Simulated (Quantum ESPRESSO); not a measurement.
## FePt3 (Isoferroplatinum): one coupling from two orders, and a test

Can a spin model with one coupling foretell the energy of a further order of FePt3 (Isoferroplatinum)?

Program: Quantum ESPRESSO 7.5. Level of theory: LDA; plane waves with GBRV 1.5 LDA potentials, no spin-orbit coupling. Results are calculated unless marked as measured.

### Step 1. The starting structure

The structure is cubic, space group Pm-3m (No. 221). Conventional cell: a = 3.864 Å, b = 3.864 Å, c = 3.864 Å, α = 90.00°, β = 90.00°, γ = 90.00°. Nearest to Fe lie 12 Pt at 2.73 Å. Nearest to Pt lie 4 Fe at 2.73 Å and 8 Pt at 2.73 Å. Farther neighbours are not listed.

The cell comes from the Crystallography Open Database.

### Step 2. The parallel order

All energies count from this run.

File pw.in:

```
&CONTROL
  calculation = 'scf'
  prefix = 'pwscf'
  outdir = './tmp'
  pseudo_dir = './pseudo'
  disk_io = 'nowf'
/
&SYSTEM
  ibrav = 0
  celldm(1) = 8
  nat = 4
  ntyp = 2
  ecutwfc = 40
  ecutrho = 280
  nbnd = 43
  occupations = 'smearing'
  smearing = 'fd'
  degauss = 0.00734986
  nspin = 2
  starting_magnetization(1) = 0.175
  starting_magnetization(2) = 0
/
&ELECTRONS
  conv_thr = 8d-09
  electron_maxstep = 150
  mixing_beta = 0.3
/
ATOMIC_SPECIES
Fe     55.8450 fe_lda_v1.5.uspp.F.UPF
Pt    195.0840 pt_lda_v1.4.uspp.F.UPF
CELL_PARAMETERS alat
   0.9127377181942    0.0000000000000    0.0000000000000
   0.0000000000000    0.9127377181942    0.0000000000000
   0.0000000000000    0.0000000000000    0.9127377181942
ATOMIC_POSITIONS crystal
Fe      0.0000000000    0.0000000000    0.0000000000
Pt      0.0000000000    0.5000000000    0.5000000000
Pt      0.5000000000    0.0000000000    0.5000000000
Pt      0.5000000000    0.5000000000    0.0000000000
K_POINTS automatic
8 8 8 0 0 0
```

Command:

```console
> OMP_NUM_THREADS=1 mpirun -n 4 pw.x -nk 4 -in pw.in > pw.out
```

The program printed:

```text
Program PWSCF v.7.5 starts
     [... lines left out ...]
     number of atoms/cell      =            4
     [... lines left out ...]
     number of electrons       =        64.00
     number of Kohn-Sham states=           43
     kinetic-energy cutoff     =      40.0000  Ry
     charge density cutoff     =     280.0000  Ry
     scf convergence threshold =      8.0E-09
     [... lines left out ...]
     48 Sym. Ops., with inversion, found
     [... lines left out ...]
     number of k points=    35  Fermi-Dirac smearing, width (Ry)=  0.0073
     [... lines left out ...]
     iteration # 17     ecut=    40.00 Ry     beta= 0.30
     [... lines left out ...]
     Magnetic moment per site  (integrated on atomic sphere of radius R)
     atom   1 (R=0.266)  charge= 14.7828  magn=  3.1447
     atom   2 (R=0.266)  charge= 13.9695  magn=  0.2998
     atom   3 (R=0.266)  charge= 13.9695  magn=  0.2998
     atom   4 (R=0.266)  charge= 13.9695  magn=  0.2998
     [... lines left out ...]
     the Fermi energy is    21.2010 ev
!    total energy              =    -882.76819609 Ry
     estimated scf accuracy    <          1.5E-09 Ry
     smearing contrib. (-TS)   =      -0.01132737 Ry
     [... lines left out ...]
     total magnetization       =     4.03 Bohr mag/cell
     absolute magnetization    =     4.15 Bohr mag/cell
     convergence has been achieved in  17 iterations
   JOB DONE.
```

Elapsed: 34 s, on 4 MPI ranks of Arm Neoverse V1, shared host; peak memory 0.48 GiB; 2.3 min of CPU time.

Spin moment in the atom's sphere by atom:

```
atom  spin moment in the atom's sphere (μB)
 Fe1                                   3.14
 Pt2                                   0.30
 Pt3                                   0.30
 Pt4                                   0.30
```

Read from the output:

| Property | Result |
| --- | --- |
| smearing term TS | 0.1541 eV |
| magnetization | 4.025 μB |
| absolute magnetization | 4.151 μB |
| final state | ferromagnetic |

### Step 3. The orders used for the fit

The other orders were run with the same settings, on meshes that hold the same points. Free energies are divided by the number of Fe atoms; q is in fractions of the reciprocal vectors of the first run's cell.

```
              order  atoms   mesh  free energy (eV)    eV per Fe  largest moment (μB)
                F +      4  8×8×8       -12010.6732  -12010.6732                 3.14
AF q=(0,1/2,1/2) +-      8  8×4×8       -24021.5258  -12010.7629                 3.18
```

### Step 4. Counting neighbours

With E = −Σ J e_i·e_j over ordered pairs of unit vectors, turning a neighbour from parallel to opposed costs 2J a Fe atom. So an order lies 2 Σ n J over the parallel one, n being the opposed neighbours in each shell.

```
shell  distance (Å)  neighbours  opposed in AF q=(0,1/2,1/2) +-  opposed in AF q=(0,0,1/2) +-
   J1          3.86           6                               4                             2
   J2          5.46          12                               8                             8
```

Only J1 is kept, as an effective coupling that takes up all reversed shells.

### Step 5. Solving

```
2 × 4 × J1 = -89.7 meV    (AF q=(0,1/2,1/2) +-)
J1 = -11.21 meV
```

### Step 6. The test

The couplings now give the orders that were left out:

```
2 × 2 × (-11.21) = -44.8 meV    (AF q=(0,0,1/2) +-)
```

The runs themselves:

```
            order  atoms   mesh  free energy (eV)    eV per Fe  largest moment (μB)  over the parallel order (meV)  foretold (meV)
AF q=(0,0,1/2) +-      8  8×8×4       -24021.4875  -12010.7438                 3.20                          -70.6           -44.8
```

### Step 7. One more shell

One way to take up the miss is the next shell. Both differences then fix both couplings, and no order is left for a test.

```
2 × 4 × J1 + 2 × 8 × J2 = -89.7 meV    (AF q=(0,1/2,1/2) +-)
2 × 2 × J1 + 2 × 8 × J2 = -70.6 meV    (AF q=(0,0,1/2) +-)
J1 = -4.78 meV
J2 = -3.22 meV
```

### Step 8. Summary of results

```json
{
  "effective J1 (Fe–Fe at 3.86 Å)": "-11.2 meV",
  "largest miss on the orders left out": "26 meV",
  "J1 with two shells": "-4.78 meV",
  "J2 with two shells": "-3.22 meV"
}
```

**Reading.** The model misses the order left out by 26 meV, 29 % of the largest energy difference, so it holds only roughly. With the next shell added the couplings are J1 = -4.78 and J2 = -3.22 meV, untested. The largest moment changes by 1.8 % between the orders. Shells that were dropped are folded into the couplings or show in the miss. The smearing terms TS of the orders run from 115 to 154 meV a seeded atom, so the differences would change at a smaller width: an order with a larger TS is lowered more by the smearing. Energies are free energies at an electronic temperature of 1160 K, which lowers moments and differences where the moments are itinerant.

[Logs and program files are shortened in this print: banners, set-up blocks, solver, clock and traceback lines can be left out without a mark of their own.]

[Logs are printed without paths, hosts, clocks, repeated set-up lines and the standing remarks that a program may print on its own settings, such as how far it seeks lower states.]

[Hosts, paths, dates, database ids (printed as entryN), source tags and the programs' standing remarks are cut or masked in the printed files.]

[Where a cell is said to come from a database of computed structures, the database is the Materials Project.]
